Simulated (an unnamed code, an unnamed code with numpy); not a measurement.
Entries from a set of simulations; values are calculated unless marked as measured.

**Carriers in HfO2**

Symmetry: P4_2/nmc, No. 137, tetragonal system. Conventional cell: a = 3.567 Å, b = 3.567 Å, c = 5.166 Å, α = 90.00°, β = 90.00°, γ = 90.00°. Hf has 8 O at 2.06 to 2.36 Å nearest. Nearest to O lie 4 Hf at 2.06 to 2.36 Å. Farther neighbours and most contacts between anions are not listed.

```yaml
method: DFT PBEsol, scalar-relativistic, plane waves, PAW; PAW set soft_1
program: the unnamed code and the unnamed code with numpy post-processing
settings_of_one_run: cutoff 600 eV, 6×6×4 k-mesh, fixed occupations, PAW set soft 1
cost: 7 runs, 62 s in all on 4 threads of Arm Neoverse V1, shared host (the runs of this entry)
notes: At 300 K and 1e18 cm⁻³ the electrons give a Lorenz number of 2.17e-8 V²/K², against 1.86e-8 for one parabolic band: non-parabolic or further bands raise it, and so does an edge that the interpolation resolves poorly, so the value is rough. Semilocal functionals usually give gaps that are too small, and light masses that are too light along with them. Spin–orbit coupling is left out, which can shift and split bands of the heavier elements.
gap: 4.568 eV, indirect
valence_band_maximum: A
conduction_band_minimum: Γ
electron_masses_m: 0.797, 0.797, 0.996
hole_masses_along_100_from_the_top_branch_down_m: 1.07, 1.07
hole_masses_along_001_from_the_top_branch_down_m: 2.37, 2.37
seebeck_coefficient_at_300_k_n_type_1e19_cm_minus3_x_y_z: -320, -320, -304 µV/K
seebeck_coefficient_at_300_k_p_type_1e19_cm_minus3_x_y_z: 572, 572, 616 µV/K
```

HfO2 has an indirect gap of 4.57 eV at this level, from A to Γ, with conductivity masses of 0.85 mₑ (from the curvature) for electrons and 1.8 mₑ (thermal average) for holes. The valence top is 2-fold degenerate, so holes have several branches whose masses depend on direction.

[Launcher and loader lines and one remark on files are left out of these logs.]

[Logs are printed without paths, hosts, clocks, repeated set-up lines and the standing remarks that a program may print on its own settings, such as how far it seeks lower states.]

[Hosts, paths, dates, database ids (printed as entryN), source tags and the programs' standing remarks are cut or masked in the printed files.]
